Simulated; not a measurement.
# The substitutional impurity Li_Zn in ZnS (F-43m) at charge +1, part 2 of 2

One charge state (+1) of a substitutional impurity in ZnS (F-43m), run in a cell of 54 host atoms with 1 Zn taken out and 1 Li put in.

Plane-wave PAW DFT, r2SCAN; relaxation and single points of a defect supercell at fixed charge in a uniform background.

So far: Set-up; Relaxation, r2SCAN.

## Step 3: Levels and charges at this geometry

Level of this step: plane-wave PAW DFT, r2SCAN; single point of a charged defect supercell on the structure relaxed with r2SCAN; PAW set soft_1.

The relaxed structure is kept and the sampling changed to a 2×2×2 shifted mesh. This run also reports how far each state near the gap is spread.

The sampling is now a 2×2×2 shifted mesh.

File qp1.point/input.yaml:

```yaml
crystal:
  checkpoint: "../qp1.relax_smeared.run"
  host: checkpoint
total_charge: 1
basis:
  ecutwfc: 500
  xc_grid: 2
hamiltonian:
  xc: r2scan
  pseudopotentials: { kind: paw, paw: { folder: soft_1 } }
kpoints:
  mp_grid: { grid: [2, 2, 2], shift: [0.5, 0.5, 0.5] }
scf:
  occupations: { method: fermi_dirac, width: 0.01 }
  max_iter: 60
output:
  forces: true
  eigenvalues: true
  charged_corrections:
    epsilon: 6.09
    static_epsilon: 9.21
    defect_position: [0.666667, 0.333333, 0.666667]
  eigenstates: { localisation: true }
  populations: true
  band_densities: [{ bands: [v1, v1] }, { bands: [c1, c1] }]
  write_density: true
  write_potential: true
  volumetric_format: npy
checkpoint:
  read: "../qp1.relax_smeared.run"
  write: "../qp1.point.run"
  compress: false
  write_wavefunctions: false
  write_every: 100000
```

On the command line:

```sh
$ dft run input.yaml --threads 4 --pin off --max-ram 15073MiB --backend cpu --events-out ev --progress --plain --runs-dir out
```

Numbers of over 12 decimals in the logs are rounded to 6 here.

Output:

```text
[...]
crystal.checkpoint: the structure is that of <dir>, a `relax` run, at its step 6: its result, under r2scan at a charge of 1 e; 54 atoms read, 0 with a starting moment; crystal.structure_sha256 for this input is
[...]
Crystal: 54 atoms, lattice volume = 1057.178 Å³
Basis set: ecut = 500 eV, 26813 PW (Γ), exchange–correlation on 180×180×180 points (8 copies of the dense FFT grid, shifted against one another)
Bands: 292, of which v1, the nominal top of the filled ones, is band 238 counted from 1 (237 counted from 0)
Symmetry: 1 space group operations
[...]
k-points: 4 of 8 (time reversal used)
[...]
Stability of the state it starts from, as read at its close in the unpolarized treatment: not read negative (Ritz values of 1 − χ₀K, real part plus size of imaginary part, from 0.95 to 1.1, by its mixing steps under no symmetry)
[...]
SCF iter  13: F=-111187.237478 eV  HF=-111187.237478 eV  |F-HF|=4.00e-8  |Δ(HF+E_count)|=   1.44e-8  Δρ=1.31e-6  dr2=4.29e-8  dr2_τ=2.72e-10  ethr=2.10e-11  ⟨swp⟩=18.2  Hψ=10501  notcnv=0
SCF 1 converged in 13 iterations: F = -111187.237478 eV  dr2 = 4.29e-8
[...]
SCF converged after 13 iterations
Free energy (F): -111187.237478 eV
[...]
Internal energy: -111187.227862 eV  (E = F + TS)
E sigma→0 (E₀):  -111187.232670 eV
Entropy (-TS):   -0.009616 eV (-0.178 meV/atom)
Fermi energy:    5.193144 eV
[...]
--- Forces (eV/Å), atoms counted from 1 ---
  atom   1  Zn     0.01534807     0.01560537     0.01548591
  atom   2  S     -0.01926492    -0.00029999    -0.01982601
  [... 8 atoms left out ...]
  atom  11  Zn     0.02736980     0.01097816     0.01110395
  [... 10 atoms left out ...]
  atom  22  S      0.00955905     0.00708991     0.00858630
  [... 1 atom left out ...]
  atom  24  S     -0.00589108    -0.01075993     0.03375652
  [... 3 atoms left out ...]
  atom  28  S     -0.01047084     0.03230175    -0.01245999
  atom  29  Zn     0.03492860     0.01322825     0.01296040
  [... 10 atoms left out ...]
  atom  40  S      0.03283447    -0.00918736    -0.01069996
  atom  41  Zn     0.01223341     0.03411585     0.01205020
  [... 3 atoms left out ...]
  atom  45  Zn     0.01130421     0.01111482     0.03449044
  [... 1 atom left out ...]
  atom  47  Li    -0.02752602    -0.02621308    -0.02622270
  [... 5 atoms left out ...]
  atom  53  Zn     0.01267777     0.02697322     0.00999920
  [... 1 atom left out ...]
  max |Σ_I F_I| component: 8.40e-4 eV/Å
--- Charged-cell corrections in eV (Makov–Payne, q = +1.000 e, ε = 6.090 of the electrons, 9.210 with the ions) ---
[...]
E_corr1          = +0.335193  (monopole, q²α_M/2εL)
  F Makov-Payne    = n/a  (the rows are of the electrons' constant alone; dft place-levels tells what screens the charge)
[...]
--- Band table (eV) ---
[...]
[... further k-points left out ...]
--- Löwdin populations: 54 sites ---
  site symbol       q [e]
     0     Zn     10.6702
     1      S      7.0772
  [... 8 atoms left out ...]
    10     Zn     10.6661
  [... 10 atoms left out ...]
    21      S      7.0717
  [... 1 atom left out ...]
    23      S      7.0587
  [... 3 atoms left out ...]
    27      S      7.0587
    28     Zn     10.6668
  [... 10 atoms left out ...]
    39      S      7.0586
    40     Zn     10.6667
  [... 3 atoms left out ...]
    44     Zn     10.6667
  [... 1 atom left out ...]
    46     Li      2.4137
  [... 5 atoms left out ...]
    52     Zn     10.6661
  [... 1 atom left out ...]
  spilling = 0.010324 (of n_electrons = 476.000000)
--- Band densities, each state counted as filled ---
  window                                       electrons  max residual (eV)  cut levels
  bands: [v1, v1]                               2.000000             7.6e-5           1
  bands: [c1, c1]                               2.000000             7.6e-5           1
```

The job ended after 3.2 min (4 threads of Arm Neoverse V2, shared host; peak memory 7.1 GiB).

In the SCF lines HF is the Harris–Foulkes energy and dr2 the Hartree energy of the density residual, in eV; the loop may stop once dr2 is under the threshold and the program's other checks hold. Hψ counts applications of the Hamiltonian.

Under r2SCAN at a 2×2×2 shifted mesh the largest force component on this structure is 0.03 eV/Å.

States next to the filling edge at the first k-point, on the run's own zero (eigenstates.tsv). The participation number counts the atoms that a state is spread over, of 54; bands count from 0.

| spin | band | energy (eV) | occupation | participation | largest share on | share |
| --- | --- | --- | --- | --- | --- | --- |
| both | 231 | 4.727 | 2.00 | 35.0 | S24 | 0.05 |
| both | 232 | 4.772 | 2.00 | 30.1 | S24 | 0.09 |
| both | 233 | 4.772 | 2.00 | 30.1 | S40 | 0.08 |
| both | 234 | 4.927 | 2.00 | 22.2 | S22 | 0.15 |
| both | 235 | 4.955 | 2.00 | 36.7 | S28 | 0.07 |
| both | 236 | 4.955 | 2.00 | 36.7 | S24 | 0.06 |
| both | 237 | 5.356 | 0.00 | 38.9 | S28 | 0.06 |
| both | 238 | 5.357 | 0.00 | 38.9 | S40 | 0.05 |
| both | 239 | 8.629 | 0.00 | 51.4 | Zn1 | 0.03 |
| both | 240 | 9.348 | 0.00 | 47.6 | Zn3 | 0.03 |
| both | 241 | 9.520 | 0.00 | 42.1 | Zn21 | 0.06 |

Valence electrons by atom (Löwdin), nearest atoms first, with the excess over far atoms of the same element, which can also hold differences between inequivalent host sites (the log counts sites from 0):

| atom | distance from the centre (Å) | electrons | excess |
| --- | --- | --- | --- |
| Li47 | 0.02 | 2.414 | - |
| S22 | 2.33 | 7.072 | -0.017 |
| S40 | 2.38 | 7.059 | -0.030 |
| S28 | 2.38 | 7.059 | -0.030 |
| S24 | 2.39 | 7.059 | -0.030 |
| Zn45 | 3.78 | 10.667 | -0.003 |
| Zn41 | 3.79 | 10.667 | -0.003 |
| Zn29 | 3.79 | 10.667 | -0.003 |

Valence density in the ac plane at fractional y = 0.333, through the centre, with atoms of Zn and Li within 0.45 Å of it. It is the smooth field of the valence electrons, not physical close to the nuclei.

Ten steps, logarithmic in the rise over the least value, from '0' (0 e/Å³) to '9' (30 e/Å³), each cell a mean:
```
87311111137862111112587411111126
33211222212332112221133211222212
11001222211110112222111001122221
00000112221000001122100000012221
00000001111000000011100000001111
10000000111100000000000000000111
41000001245310000000220000000245
96200001269951000001565100000259
87311111137862111110255200111136
33211222212332112221001001122212
11101122211111112222100000122221
00000112221000001222100000012221
00000001111000000111110000001111
10000001121100000012210000000121
52000001245310000013653100000246
96210001269841000014897310000259
86311111137862111112487411111126
23211222212332112221123211222211
10001222211110112222110001122221
00000112221000001222110000012221
00000001111000000111110000001111
10000001121100000011110000000111
42000001245310000013552100000245
96200001269851000014897310000259
```
Columns run along a (11.4 Å), rows up along c (11.4 Å). Atoms in or near the plane, at fractional coordinates: Zn at (0.00, 0.00), Zn at (0.00, 0.34), Zn at (0.00, 0.67), Zn at (0.34, 0.00), Zn at (0.33, 0.33), Zn at (0.34, 0.67), Zn at (0.66, 0.00), Zn at (0.66, 0.34), Li at (0.67, 0.67).

Electrostatic potential energy in the ac plane at fractional y = 0.333, through the centre, with atoms of Zn and Li within 0.45 Å of it. With pseudopotentials it is smooth inside the atoms' cores, unlike the true potential.

Values in eV, 13 rows by 16 columns, each cell a mean:
```
-40 -10   5   1  -4 -36 -25   4   1   0 -28 -34   1   3   2 -15
  5   6   6  -7  -1   6   5   7  -1  -3   6   5   7   3  -8   3
  9  10  10   7   4   7  10  10   9   7   8  10  10   9   5   5
-16   7  10   6 -21 -28   1  10  10   3  -9   3  10   9  -1 -31
-51  -9   6   5 -14 -51 -28   6   6   5 -16 -13   7   7   3 -32
 -5   1   4  -8   0  -1  -4   5  -4  -3   7   6   8   3  -6   2
  9  10   9   4   2   8  10  10   6   2   7  10  10   9   3   4
 -3   9  10   6 -12 -10   7  10   8  -7 -17   3  10   9   1 -17
-49  -4   8   6 -26 -55 -19   7   8 -10 -53 -36   4   8   1 -42
-20  -4   4  -4   0 -17 -14   5  -3  -1  -8 -17   3   0  -3  -2
  8   9   8  -1   0   8   8   9   3  -3   6   9   9   6  -4   4
  6  10  10   7  -1   3   9  10   8   1   0   8  10   9   5  -2
-36   2   9   6 -28 -46  -9   9   8 -15 -49 -20   7   9  -1 -43
```
Columns run along a (11.4 Å; values clipped at the 3rd and 97th percentile), rows up along c (11.4 Å). Atoms in or near the plane, at fractional coordinates: Zn at (0.00, 0.00), Zn at (0.00, 0.34), Zn at (0.00, 0.67), Zn at (0.34, 0.00), Zn at (0.33, 0.33), Zn at (0.34, 0.67), Zn at (0.66, 0.00), Zn at (0.66, 0.34), Li at (0.67, 0.67).

From the caveats of place-levels on the r2SCAN run of this state at a 2×2×2 shifted mesh, each cut to its opening words:

- charge +1: it parts from the run at its places by a charge that spreads by about 3.5 Å along one vector (1.6 Å or more is wide), by its potential at epsilon 6.09, taken [...]
- charge +1: a band-filling correction moves a carrier to the host's band edge, which changes its energy by -0.179 eV

## Step 4: Summary of results

* charge: +1
* total moment: none, the run has no spin polarisation
* energy gained in the first finished relaxation of this state as set up: 0.62 eV, from the randomly displaced start
* largest displacement from the ideal sites: 0.05 Å
* neighbours of Li47: S 2.35, S 2.38, S 2.38, S 2.38, Zn 3.78, Zn 3.78, Zn 3.78, Zn 3.79, Zn 3.79, Zn 3.79, Zn 3.80, Zn 3.80, Zn 3.80, Zn 3.80 Å
* move of Li47 off its site: 0.02 Å
* states at the filling edge: filled in part

At charge +1 the cell relaxes by 0.62 eV from its start (a figure that depends in part on that start) in its first finished relaxation; after the last one (r2SCAN) atoms stand up to 0.05 Å from the ideal sites. place-levels (r2SCAN) holds charge +1 at 0 μB (lowest) and 2 μB (0.12 eV over the lowest), and puts (+1/0) at 0.00 eV (with band filling) above the valence top, with a gap of 2.70 eV. The energy fell by 0.618 eV from the randomly displaced start; against the sites as typed, S28 ends farthest off, by 0.05 Å, once the mean shift is taken out. Against a neutral run at the same places, place-levels reads the difference in charge as wide (3.54 Å where it is widest against the cell, wide from 1.62 Å); the carrier so read can be that of either run. Under r2SCAN at a 2×2×2 shifted mesh, some levels at the filling edge are filled in part, under a smearing of 0.01 eV. Under r2SCAN at a 2×2×2 shifted mesh, the place-levels run that reads this state adds a band-filling term of -0.18 eV, which it does where it finds carriers beyond a band edge of the host. Fixed occupations did not converge here, and a width of 0.01 eV did. What this leaves open: r2SCAN makes the gap too small and tends to spread out bound carriers.

[Logs are printed without paths, hosts, clocks, repeated set-up lines and the standing remarks that a program may print on its own settings, such as how far it seeks lower states.]

[Hosts, paths, dates, database ids (printed as entryN), source tags and the programs' standing remarks are cut or masked in the printed files.]

[A defect's name tells the site on which it was built; relaxed atoms can leave that site.]

[For some hosts the program warned that the k-mesh of the response run may be too coarse for force constants and the static dielectric constant; such warnings are not shown here.]
